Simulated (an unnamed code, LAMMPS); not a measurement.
# Glassy 40SiO2-28Al2O3-16Li2O-16SrO (mol %) (85 atoms): cheaper and dearer calculations compared

Aim: see how far forces, energy, pressure and gap of glassy 40SiO2-28Al2O3-16Li2O-16SrO (mol %) (85 atoms) move when the settings change, and what each change costs. A setting counts as converged where the r.m.s. difference of forces stays under 1 % of the r.m.s. force.

Method: Kohn-Sham DFT, PBE, PAW (set soft_2), plane waves, in the unnamed code.

## 1. Set-up

The cell holds 85 atoms: 10 Si, 14 Al, 8 Li, 4 Sr and 49 O. Cell: a = 10.514 Å, b = 10.514 Å, c = 10.514 Å, α = 90.0°, β = 90.0°, γ = 90.0°. 85 atoms (10 Si, 14 Al, 8 Li, 4 Sr, 49 O) placed at random at 2.64 g/cm³, melted at 4000 K for 10 ps at fixed volume with the Morse and Coulomb pair potential with partial charges (Pedone, Malavasi, Menziani, Cormack and Segre, J. Phys. Chem. B 110, 11780 (2006)). Quenched from 4000 K to 300 K at 6 K/ps and fixed volume, held 5 ps, then minimised at fixed cell.

What the set-up can't give: The quench rate of 6 K/ps is orders of magnitude faster than experiment, which tends to freeze in extra defects. The network of bonds at the start is that of the classical potential that made the cell, and needn't be the one that DFT or experiment would give. Only the Γ point is sampled, in a cell whose shortest periodic width is 11 Å.

## 2. How the cell was made

A classical potential supplies the starting structure, since it reaches far longer times than DFT.

This step: classical MD, Morse and Coulomb pair potential with partial charges (Pedone, Malavasi, Menziani, Cormack and Segre, J. Phys. Chem. B 110, 11780 (2006)) (LAMMPS 22 Jul 2025 - Update 4).

in.lmp reads:

```
# melt-quench of Si10Al14Li8Sr4O49
units metal
atom_style charge
boundary p p p
region box block 0 10.5141 0 10.5141 0 10.5141
create_box 5 box
mass 1 28.0850   # Si
mass 2 26.9815   # Al
mass 3 6.9400   # Li
mass 4 87.6200   # Sr
mass 5 15.9990   # O
create_atoms 1 random 10 433863 NULL overlap 1.5 maxtry 2000
create_atoms 2 random 14 433870 NULL overlap 1.5 maxtry 2000
create_atoms 3 random 8 433877 NULL overlap 1.5 maxtry 2000
create_atoms 4 random 4 433884 NULL overlap 1.5 maxtry 2000
create_atoms 5 random 49 433891 NULL overlap 1.5 maxtry 2000
pair_style hybrid/overlay pedone 5.5 coul/long 8.0
pair_coeff * * coul/long
pair_coeff 1 5 pedone 0.340554 2.006700 2.100000 1   # Si-O
pair_coeff 2 5 pedone 0.361581 1.900442 2.164818 0.9   # Al-O
pair_coeff 3 5 pedone 0.001114 3.429506 2.681360 1   # Li-O
pair_coeff 4 5 pedone 0.019623 1.886000 3.328330 3   # Sr-O
pair_coeff 5 5 pedone 0.042395 1.379316 3.618701 22   # O-O
set type 1 charge 2.4
set type 2 charge 1.8
set type 3 charge 0.6
set type 4 charge 1.2
set type 5 charge -1.2
kspace_style pppm 1.0e-4
neigh_modify delay 0 every 1 check yes
thermo_style custom step time temp pe press density
thermo_modify norm yes
timestep 0.002
thermo 100
# [... 18 lines left out ...]
thermo 1250
fix md all nvt temp 300 300 0.2
run 2500 post no
unfix md
thermo 100
min_style cg
minimize 0 1e-3 2000 20000
write_dump all custom glass.dump id type xs ys zs modify sort id
```

Launch:

```
lmp -in in.lmp -log none -nocite
```

Numbers of over 12 decimals in the logs are rounded to 6 here.

The program printed:

```text
LAMMPS (22 Jul 2025 - Update 4)
Created orthogonal box = (0 0 0) to (10.5141 10.5141 10.5141)
Created 10 atoms
Created 14 atoms
Created 8 atoms
Created 4 atoms
Created 49 atoms
PPPM initialization ...
  G vector (1/distance) = 0.38570442
  grid = 12 12 12
  estimated relative force accuracy = 4.2439955e-05
   Step          Time           Temp          PotEng         Press         Density
         0   0              0             -3.8012128      494021.87      2.6409615
        69   0.138          0             -12.837757     -38425.226      2.6409615
Minimization stats:
  Stopping criterion = energy tolerance
  Energy initial, next-to-last, final =
     -3.80121282414784  -12.8366061856811  -12.8377571083649
  Force two-norm initial, final = 240.37356 2.0394043
  Iterations, force evaluations = 69 82
   Step          Time           Temp          PotEng         Press         Density
         0   0              4000          -12.837757      1487.0691      2.6409615
       500   1              1793.3655     -12.683508     -33904.285      2.6409615
      1000   2              1792.0299     -12.734724     -17313.453      2.6409615
[... 3 lines left out ...]
      2499   4.998          4478.6515     -12.394912      63967.439      2.6409615
      3332   6.664          3791.1612     -12.286201      49672.191      2.6409615
      4165   8.33           3864.3359     -12.360944      42745.245      2.6409615
      4998   9.996          4119.2833     -12.302206      35239.336      2.6409615
      5831   11.662         3535.8382     -12.404173      35033.403      2.6409615
[... 1 line left out ...]
   Step          Time           Temp          PotEng         Press         Density
[... 12 lines left out ...]
   Step          Time           Temp          PotEng         Press         Density
[... 2 lines left out ...]
    316250   632.5          284.29649     -13.020773     -41913.943      2.6409615
    316833   633.666        344.85538     -13.031174     -25042.752      2.6409615
   Step          Time           Temp          PotEng         Press         Density
    316833   633.666        344.85538     -13.031174     -25042.752      2.6409615
    316844   633.688        344.85538     -13.06472      -30456.173      2.6409615
Minimization stats:
  Stopping criterion = linesearch alpha is zero
  Energy initial, next-to-last, final =
     -13.0311737716451   -13.064719765428   -13.064719765428
  Force two-norm initial, final = 11.276974 0.66719824
  Iterations, force evaluations = 11 57
```

## 3. Plane-wave single point

The first run fixes the reference, at a cutoff of 420 eV.

input.yaml reads:

```yaml
crystal:
  lattice:
    - [10.5141, 0.0, 0.0]
    - [0.0, 10.5141, 0.0]
    - [0.0, 0.0, 10.5141]
  atoms:
    - { symbol: Si, position: [0.01023, 0.16602, 0.01133] }
    - { symbol: Si, position: [0.44158, 0.60963, 0.26874] }
    - { symbol: Si, position: [0.37954, 0.04164, 0.67663] }
    - { symbol: Si, position: [0.52698, 0.43947, 0.50261] }
    - { symbol: Si, position: [0.19658, 0.56935, 0.80602] }
    - { symbol: Si, position: [0.83696, 0.83209, 0.20058] }
    - { symbol: Si, position: [0.96303, 0.88795, 0.94376] }
    - { symbol: Si, position: [0.62581, 0.00223, 0.4949] }
    - { symbol: Si, position: [0.09431, 0.67671, 0.54757] }
    - { symbol: Si, position: [0.18046, 0.46265, 0.18476] }
    - { symbol: Al, position: [0.05745, 0.38773, 0.43808] }
    - { symbol: Al, position: [0.94737, 0.08723, 0.2891] }
    - { symbol: Al, position: [0.76875, 0.25943, 0.41342] }
    - { symbol: Al, position: [0.2835, 0.32005, 0.64709] }
    - { symbol: Al, position: [0.42613, 0.92236, 0.26913] }
    - { symbol: Al, position: [0.26082, 0.30243, 0.92297] }
    - { symbol: Al, position: [0.58039, 0.26107, 0.95106] }
    - { symbol: Al, position: [0.18302, 0.95361, 0.44618] }
    - { symbol: Al, position: [0.65333, 0.52411, 0.05168] }
    - { symbol: Al, position: [0.65481, 0.48286, 0.77164] }
    - { symbol: Al, position: [0.02538, 0.17072, 0.55253] }
    - { symbol: Al, position: [0.80661, 0.31776, 0.1486] }
    - { symbol: Al, position: [0.90616, 0.57069, 0.19006] }
    - { symbol: Al, position: [0.91448, 0.66144, 0.78026] }
    - { symbol: Li, position: [0.26928, 0.82216, 0.82821] }
    - { symbol: Li, position: [0.89207, 0.9003, 0.61059] }
    - { symbol: Li, position: [0.19766, 0.15064, 0.26618] }
    - { symbol: Li, position: [0.61123, 0.01058, 0.12011] }
    - { symbol: Li, position: [0.41608, 0.5429, 0.98388] }
    - { symbol: Li, position: [0.9148, 0.45959, 0.92044] }
    - { symbol: Li, position: [0.42789, 0.05914, 0.96061] }
    - { symbol: Li, position: [0.11689, 0.04549, 0.7926] }
    - { symbol: Sr, position: [0.75556, 0.10982, 0.75801] }
    - { symbol: Sr, position: [0.56697, 0.82638, 0.93487] }
    - { symbol: Sr, position: [0.75376, 0.65563, 0.49707] }
    - { symbol: Sr, position: [0.2105, 0.79433, 0.11625] }
    - { symbol: O, position: [0.13277, 0.79628, 0.46467] }
    - { symbol: O, position: [0.41152, 0.75586, 0.28379] }
    - { symbol: O, position: [0.26631, 0.99389, 0.58277] }
    - { symbol: O, position: [0.66147, 0.3533, 0.07442] }
    - { symbol: O, position: [0.13838, 0.36344, 0.29596] }
    - { symbol: O, position: [0.96479, 0.71515, 0.62631] }
    - { symbol: O, position: [0.92385, 0.28809, 0.47638] }
    - { symbol: O, position: [0.91659, 0.28567, 0.02507] }
    - { symbol: O, position: [0.24423, 0.41974, 0.7871] }
    - { symbol: O, position: [0.64926, 0.32383, 0.81272] }
    - { symbol: O, position: [0.58728, 0.51074, 0.62384] }
    - { symbol: O, position: [0.87697, 0.94404, 0.29067] }
    - { symbol: O, position: [0.40136, 0.36956, 0.54749] }
    - { symbol: O, position: [0.04823, 0.57804, 0.84313] }
    - { symbol: O, position: [0.04352, 0.12123, 0.15474] }
    - { symbol: O, position: [0.51452, 0.04355, 0.60099] }
    - { symbol: O, position: [0.13212, 0.19108, 0.9243] }
    - { symbol: O, position: [0.81263, 0.55886, 0.05227] }
    - { symbol: O, position: [0.33043, 0.18098, 0.71936] }
    - { symbol: O, position: [0.70324, 0.88477, 0.55186] }
    - { symbol: O, position: [0.72588, 0.11908, 0.4936] }
    - { symbol: O, position: [0.58549, 0.55617, 0.90496] }
    - { symbol: O, position: [0.05952, 0.07867, 0.41801] }
    - { symbol: O, position: [0.81638, 0.19316, 0.25999] }
    - { symbol: O, position: [0.93274, 0.04154, 0.95275] }
    - { symbol: O, position: [0.49366, 0.54778, 0.39713] }
    - { symbol: O, position: [0.3082, 0.5405, 0.22545] }
    - { symbol: O, position: [0.87474, 0.80544, 0.85374] }
    - { symbol: O, position: [0.6404, 0.35651, 0.44033] }
    - { symbol: O, position: [0.41758, 0.27696, 0.95742] }
    - { symbol: O, position: [0.39605, 0.95291, 0.79741] }
    - { symbol: O, position: [0.14151, 0.29371, 0.56513] }
    - { symbol: O, position: [0.61898, 0.10365, 0.95719] }
    - { symbol: O, position: [0.06216, 0.54574, 0.47507] }
    - { symbol: O, position: [0.27477, 0.97933, 0.31485] }
    - { symbol: O, position: [0.54168, 0.58378, 0.15546] }
    - { symbol: O, position: [0.10591, 0.88121, 0.89766] }
    - { symbol: O, position: [0.71171, 0.85237, 0.12566] }
    - { symbol: O, position: [0.06809, 0.56558, 0.17008] }
    - { symbol: O, position: [0.19513, 0.63718, 0.66313] }
    - { symbol: O, position: [0.5519, 0.97752, 0.3647] }
    - { symbol: O, position: [0.28354, 0.64334, 0.90225] }
    - { symbol: O, position: [0.84659, 0.69892, 0.27333] }
    - { symbol: O, position: [0.80601, 0.5454, 0.75911] }
    - { symbol: O, position: [0.97771, 0.07349, 0.6666] }
    - { symbol: O, position: [0.43017, 0.94513, 0.10743] }
    - { symbol: O, position: [0.95291, 0.83259, 0.08805] }
    - { symbol: O, position: [0.20748, 0.3954, 0.05287] }
    - { symbol: O, position: [0.8563, 0.43074, 0.25808] }
kpoints:
  mp_grid: { grid: [1, 1, 1] }
hamiltonian:
  xc: pbe
scf:
  occupations: { method: fixed }
output:
  forces: true
  stress: true
  populations: true
  dos:
    method: { smearing: { sigma: 0.15 } }
    de: 0.1
    projected: { site_lists: { Al: [Al], Li: [Li], O: [O], Si: [Si], Sr: [Sr] } }
  eigenvalues: true
  write_density: true
  write_potential: true
  volumetric_format: npy
  elf: true
```

Launch:

```
dft run input.yaml --threads 4 --pin off --max-ram 8192MiB --backend cpu --events-out ev --progress --plain --runs-dir out
```

The program printed:

```text
Engine: dft, aarch64-unknown-linux-gnu
Pseudopotentials: kind: paw
Pseudopotential: Si, paw, valence charge 4, recommended cutoff 420 eV (normal), Si.paw
Pseudopotential: Al, paw, valence charge 3, recommended cutoff 420 eV (normal), Al.paw
Pseudopotential: Li, paw, valence charge 3, recommended cutoff 420 eV (normal), Li.paw
Pseudopotential: Sr, paw, valence charge 10, recommended cutoff 420 eV (normal), Sr.paw
Pseudopotential: O, paw, valence charge 6, recommended cutoff 420 eV (normal), O.paw
[... 5 lines on functional and potentials left out ...]
Crystal: 85 atoms, lattice volume = 1162.295 Å³
Basis set: ecut = 420 eV, 22743 PW (Γ), exchange–correlation on 144×144×144 points (8 copies of the dense FFT grid, shifted against one another)
Bands: 305, of which v1, the nominal top of the filled ones, is band 220 counted from 1 (219 counted from 0)
Symmetry: 1 space group operations
Space group: P1 (ITA 1), of the structure as read, at distance tolerance 1.1e-4 Å
k-points: 1
[... 11 lines on functional and potentials left out ...]
Initial density: superposition of atomic densities (neutral atoms: chi_scale 0, normalization atom), corrected by the library's trained network
Initial wavefunctions: pseudopotential atomic-orbital guess
Functional: x = pbe(κ = 0.804, μ = 0.219515), c = pbe(β = 0.066725)
SCF iter   1: F=—  HF=-57612.118032 eV  |F-HF|=—  |Δ(HF+E_count)|=         —  Δρ=1.88e-3  dr2=5.37e-2  ethr=1.77e-3  ⟨swp⟩=5.0  Hψ=1171  notcnv=0  defer=82
preconditioner: auto → Resta (q_TF=auto, 2.320 Å⁻¹)  ε∞=3.1  [insulator: Δε(μ)=3.671 eV  Ē_g=15.351 eV  n_scr=250 (ndim 8)  ℏωp=22.2 eV  f_vac=0.130  ε∞_Penn≈3.1]
SCF iter   2: F=—  HF=-57612.128236 eV  |F-HF|=—  |Δ(HF+E_count)|=   1.02e-2  Δρ=1.04e-3  dr2=1.33e-2  ethr=1.22e-5  ⟨swp⟩=3.0  Hψ=500  notcnv=0  defer=83
SCF iter   3: F=—  HF=-57612.129904 eV  |F-HF|=—  |Δ(HF+E_count)|=   1.67e-3  Δρ=4.48e-4  dr2=4.12e-3  ethr=3.02e-6  ⟨swp⟩=3.0  Hψ=374  notcnv=0  defer=83
SCF iter   4: F=—  HF=-57612.130114 eV  |F-HF|=—  |Δ(HF+E_count)|=   2.10e-4  Δρ=1.41e-4  dr2=2.83e-4  ethr=9.37e-7  ⟨swp⟩=3.0  Hψ=384  notcnv=0  defer=83
SCF iter   5: F=—  HF=-57612.130187 eV  |F-HF|=—  |Δ(HF+E_count)|=   7.30e-5  Δρ=1.13e-4  dr2=1.30e-4  ethr=6.44e-8  ⟨swp⟩=2.0  Hψ=432  notcnv=0  defer=83
SCF iter   6: F=—  HF=-57612.130174 eV  |F-HF|=—  |Δ(HF+E_count)|=   1.28e-5  Δρ=2.61e-5  dr2=8.51e-6  ethr=2.96e-8  ⟨swp⟩=2.0  Hψ=432  notcnv=0  defer=83
SCF iter   7: F=—  HF=-57612.131849 eV  |F-HF|=—  |Δ(HF+E_count)|=   1.67e-3  Δρ=1.19e-5  dr2=1.56e-6  ethr=1.93e-9  ⟨swp⟩=2.0  Hψ=525  notcnv=0  defer=83
SCF iter   8: F=—  HF=-57612.131850 eV  |F-HF|=—  |Δ(HF+E_count)|=   8.86e-7  Δρ=8.06e-6  dr2=6.35e-7  ethr=3.54e-10  ⟨swp⟩=2.0  Hψ=432  notcnv=0  defer=83
SCF iter   9: F=-57612.131850 eV  HF=-57612.131850 eV  |F-HF|=7.06e-9  |Δ(HF+E_count)|=   7.86e-9  Δρ=1.75e-6  dr2=3.31e-8  ethr=2.27e-11  ⟨swp⟩=23.0  Hψ=3419  notcnv=0
SCF 1 converged in 9 iterations: F = -57612.131850 eV  dr2 = 3.31e-8
  greatest PAW one-centre occupation: 1.000 electrons in one spin orbital (limit 2), on the Li atom at site 27 (counted from 0), in its partial waves of l = 0
WARN: The input density's exchange-correlation potential varies sharply where the density is thin. Do not read a vacuum level from v_tot or v_xc, or from such a field of the output density. On a cell that repeats whose density bears no net charge and no dipole along the vacuum's axis use v_es (v_loc + v_h of the components); [...]
SCF converged after 9 iterations
Free energy (F): -57612.131850 eV
Harris-Foulkes:  -57612.131850 eV  (|F-HF|=7.06e-9)
Internal energy: -57612.131850 eV  (E = F + TS)
E sigma→0 (E₀):  -57612.131850 eV
Fermi energy:    3.293874 eV
--- Per-component energies (eV) ---
  E_band       = -2496.805076
  E_kinetic    = 10702.586178
  E_local      = -29208.446445  (includes V_loc(G=0)·N_el)
  E_nonlocal   = 3282.707488
  E_hartree    = 10590.915010
  E_xc         = -5558.145436
  E_vxc        = -6316.106964  (∫ρ·V_xc dr)
  E_paw        = -30407.495910  (= ΣΔE_a)
  E_vpaw       = -2139.496673  (= ΣTr[D̂ρ^β])
  E_aug_tail   = 0.124653  (compensation charges beyond the density's cutoff)
  E_ewald      = -17014.377388
  E_smearing   = -0.000000  (= −TS)
  E_closure    = 0.000000  (closes the sum)
  Σ components = -57612.131850   (vs F -57612.131850, Δ=0.00e0)
--- Forces (eV/Å), atoms counted from 1 ---
  atom   1  Si    -0.42112574    -0.59286982     1.05860541
  atom   2  Si    -0.24313526    -0.82511705    -0.51489813
  atom   3  Si    -0.02837592    -0.16498548    -1.63085378
  atom   4  Si     0.14758182    -0.75601907     0.00308900
  atom   5  Si    -1.44424751     0.47740883    -1.55663574
  atom   6  Si     0.68817264     0.46359369    -1.47196956
  atom   7  Si     0.75878567     0.44175328     1.26441713
  atom   8  Si    -1.00316144     0.20538181     0.20135788
  atom   9  Si     0.16732631    -1.05865695     1.40646275
  atom  10  Si    -0.37956057    -0.28602995     0.39185221
  atom  11  Al     0.37382432     0.37897592     0.05407711
  atom  12  Al    -0.36189015     0.25774412    -1.08045507
  atom  13  Al    -0.34375820    -0.07120237    -0.32452344
  atom  14  Al     0.36631387     0.33415433    -0.48927528
[...]
atom  84  O      0.36786986    -0.38342883    -0.92336026
  atom  85  O     -0.12822314    -0.21132848     1.47928594
  max |Σ_I F_I| component: 1.34e-4 eV/Å
--- Stress (GPa, compression-positive) ---
        2.591197       0.435344      -0.467331
        0.435350       3.764774       0.310765
       -0.467340       0.310763       3.356264
  P = ⅓ Tr σ = 3.2374 GPa (32.374 kbar)
--- Band table (eV) ---
  k-point 0: bands = ["-40.9114", "-40.7865", "-40.6814", "-40.3009", [... 289 levels ...], "13.2081", "13.2789", "13.3536", "13.3899", "13.4465", "13.4821", "13.5105", "13.5462", "13.5830", "13.6133", "13.6536", "13.6694"]
--- Löwdin populations: 85 sites ---
  site symbol       q [e]
     0     Si      2.2847
     1     Si      2.2740
     2     Si      2.3173
[...]
84      O      6.8956
  spilling = 0.011297 (of n_electrons = 440.000000)
```

The job ended after 14 s (4 threads of Arm Neoverse V2, shared host; peak memory 1.3 GiB; 52 s of CPU time).

Reading the cycles: dr2 is the Hartree energy of the density residual (eV), the measure of convergence; HF is the Harris–Foulkes estimate of the energy, which meets the free energy F at convergence.

The program notes that the exchange-correlation potential is rough where the density is thin.

The run gave:

```yaml
free_energy: -57612.1318 eV
free_energy_per_atom: -677.7898 eV/atom
scf_cycles: 9
pressure: 3.237 GPa
r_m_s_force_component: 0.7676 eV/Å
longest_force: 3.342 eV/Å
fermi_energy: 3.294 eV
spacing_of_highest_filled_and_lowest_empty_level: 3.693 eV
spilling_of_the_projection: 0.0113
```

The r.m.s. force component of 0.77 eV/Å and the pressure of 3.2 GPa set the scale for the differences below.

## 4. Cutoff 500 eV

The basis is enlarged, to see how much basis error the reference still holds. It goes from 420 to 500 eV.

input.yaml, as its differences from that of step 3:

```diff
@@ -16,3 +16,3 @@
   stress: true
-  populations: true
+  populations: intrinsic
   dos:
@@ -22,5 +22,3 @@
   eigenvalues: true
-  write_density: true
-  write_potential: true
-  volumetric_format: npy
-  elf: true
+basis:
+  ecutwfc: "500 eV"
```

The program printed:

```text
[...]
Crystal: 85 atoms, lattice volume = 1162.295 Å³
Basis set: ecut = 500 eV, 29423 PW (Γ), exchange–correlation on 160×160×160 points (8 copies of the dense FFT grid, shifted against one another)
Bands: 305, of which v1, the nominal top of the filled ones, is band 220 counted from 1 (219 counted from 0)
Symmetry: 1 space group operations
[...]
k-points: 1
[...]
SCF iter   1: F=—  HF=-57612.367368 eV  |F-HF|=—  |Δ(HF+E_count)|=         —  Δρ=2.09e-3  dr2=5.56e-2  ethr=1.77e-3  ⟨swp⟩=5.0  Hψ=1171  notcnv=0  defer=83
[...]
SCF iter   8: F=—  HF=-57612.378187 eV  |F-HF|=—  |Δ(HF+E_count)|=   7.36e-7  Δρ=7.69e-6  dr2=5.82e-7  ethr=3.37e-10  ⟨swp⟩=2.0  Hψ=431  notcnv=0  defer=83
SCF iter   9: F=-57612.378187 eV  HF=-57612.378187 eV  |F-HF|=1.49e-8  |Δ(HF+E_count)|=   1.88e-8  Δρ=1.42e-6  dr2=2.43e-8  ethr=2.27e-11  ⟨swp⟩=17.0  Hψ=2320  notcnv=0
SCF 1 converged in 9 iterations: F = -57612.378187 eV  dr2 = 2.43e-8
[...]
SCF converged after 9 iterations
Free energy (F): -57612.378187 eV
[...]
Internal energy: -57612.378187 eV  (E = F + TS)
E sigma→0 (E₀):  -57612.378187 eV
Fermi energy:    3.294073 eV
[...]
Σ components = -57612.378187   (vs F -57612.378187, Δ=0.00e0)
--- Forces (eV/Å), atoms counted from 1 ---
  atom   1  Si    -0.42101454    -0.59271103     1.05828507
  atom   2  Si    -0.24299556    -0.82484273    -0.51484345
  atom   3  Si    -0.02826067    -0.16505567    -1.63063106
  atom   4  Si     0.14776131    -0.75627945     0.00315856
[...]
atom  85  O     -0.12808288    -0.21119201     1.48076347
  max |Σ_I F_I| component: 6.41e-5 eV/Å
--- Stress (GPa, compression-positive) ---
        2.601192       0.435994      -0.467619
        0.436000       3.774770       0.310528
       -0.467628       0.310525       3.365523
  P = ⅓ Tr σ = 3.2472 GPa (32.472 kbar)
--- Band table (eV) ---
[...]
--- intrinsic populations: 85 sites ---
  site symbol       q [e]
     0     Si      2.3006
     1     Si      2.2919
     2     Si      2.3341
[...]
84      O      6.9707
  spilling = -0.000000 (of n_electrons = 440.000000)
```

The job ended after 16 s (4 threads; peak memory 1.7 GiB; 60 s of CPU time).

Forces differ from the reference by 0.5 meV/Å r.m.s., 0.065 % of their size, well within a tolerance of 1 %; the energy by -2.9 meV/atom.

(Continued in part 2 of 3.)

[Logs are printed without paths, hosts, clocks, repeated set-up lines and the standing remarks that a program may print on its own settings, such as how far it seeks lower states.]

[Hosts, paths, dates, database ids (printed as entryN), source tags and the programs' standing remarks are cut or masked in the printed files.]
